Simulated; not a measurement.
## TiSi2 (Zhiqinite, Fddd): mode 11 B3g against volume, fitted and tested on a withheld row

The database entry behind the starting cell is an old determination (1939), so it need not match the best structure at ambient conditions.

System: TiSi2 (Zhiqinite, Fddd), 4 Si and 2 Ti in the cell. From the study “TiSi2 (Zhiqinite, Fddd): zone-centre modes under pressure”.

Method: DFT PBEsol, scalar-relativistic, plane waves, PAW; PAW set soft_1. Settings shared by all rows: cutoff 420 eV. These are harmonic frequencies at zero temperature: anharmonic shifts, linewidths and thermal expansion are left out. The PAW files were made for PBE; the program adapts parts of them to the functional of the run, but their partial waves stay those of PBE, an approximation that was not tested in this session. Only the zone centre was solved, so an instability at another wavevector cannot show here.

Each mode is tracked from rest by its pattern, and modes that stay within 0.3 cm⁻¹ of each other stand once; the 10 lowest of 15 levels; shape and atoms are relaxed in each cell where symmetry leaves them free; all runs use 12×12×12 k points and Methfessel-Paxton smearing of 0.2 eV.

Results; the value marked ? is withheld:

```csv
volume (Å³/atom),mode 11 B3g (cm⁻¹)
12.408,333.95
12.683,323.30
12.959,312.97
13.235,302.94
13.51,293.21
13.648,288.41
13.786,283.70
14.062,?
14.338,265.48
14.613,256.71
```

What mode 11 B3g should the row at volume = 14.062 Å³/atom hold? Fit a suitable law to the other rows.

**Law.** A mode obeys ln ω = const − γ ln V where its Grüneisen parameter γ is constant; over this range γ drifts, so a cubic in u = ln(V/13.648) is fitted. In symbols, ln ω = c0 + c1 u + c2 u² + c3 u³, with mode 11 B3g in cm⁻¹.

**Fit.** Least squares on 9 rows gives c0 = 5.6644, c1 = -1.6276, c2 = -1.0524 and c3 = -1.2593.

```csv
volume (Å³/atom),ln ω,computed,fit,computed − fit
12.408,5.8110,333.95,333.943,0.007
12.683,5.7786,323.30,323.303,-0.003
12.959,5.7461,312.97,312.957,0.013
13.235,5.7135,302.94,302.916,0.024
13.51,5.6809,293.21,293.194,0.016
13.648,5.6644,288.41,288.415,-0.005
13.786,5.6479,283.70,283.700,0.000
14.338,5.5815,265.48,265.447,0.033
14.613,5.5479,256.71,256.696,0.014
```

At u = 0 the slope gives γ = −c1 = 1.63, and γ changes by −2 c2 = 2.1 per unit of ln V.

**Prediction.** At volume = 14.062 Å³/atom, the fit gives ln ω = 5.6148, so the law predicts 274.455 cm⁻¹. The computed value is 274.49 cm⁻¹, 0.035 above the prediction (under 0.1 % of it). The row lies between fitted rows, so this is an interpolation.

Wall times in the study that this comes from, which may hold more runs than are used here (PBEsol, TiSi2, 6 atoms, cutoff 420 eV), all on 4 threads of AMD EPYC 9R45 (Zen 5), shared host:

| run | k-mesh | runs | wall time |
| --- | --- | --- | --- |
| cell relaxation | 10×10×10 | 1 | 13 s |
| cell relaxation | 12×12×12 | 10 | 13 to 18 s each |
| DFPT phonons | 12×12×12 | 10 | 68 to 96 s each |

[Logs are printed without paths, hosts, clocks, repeated set-up lines and the standing remarks that a program may print on its own settings, such as how far it seeks lower states.]

[Hosts, paths, dates, database ids (printed as entryN), source tags and the programs' standing remarks are cut or masked in the printed files.]
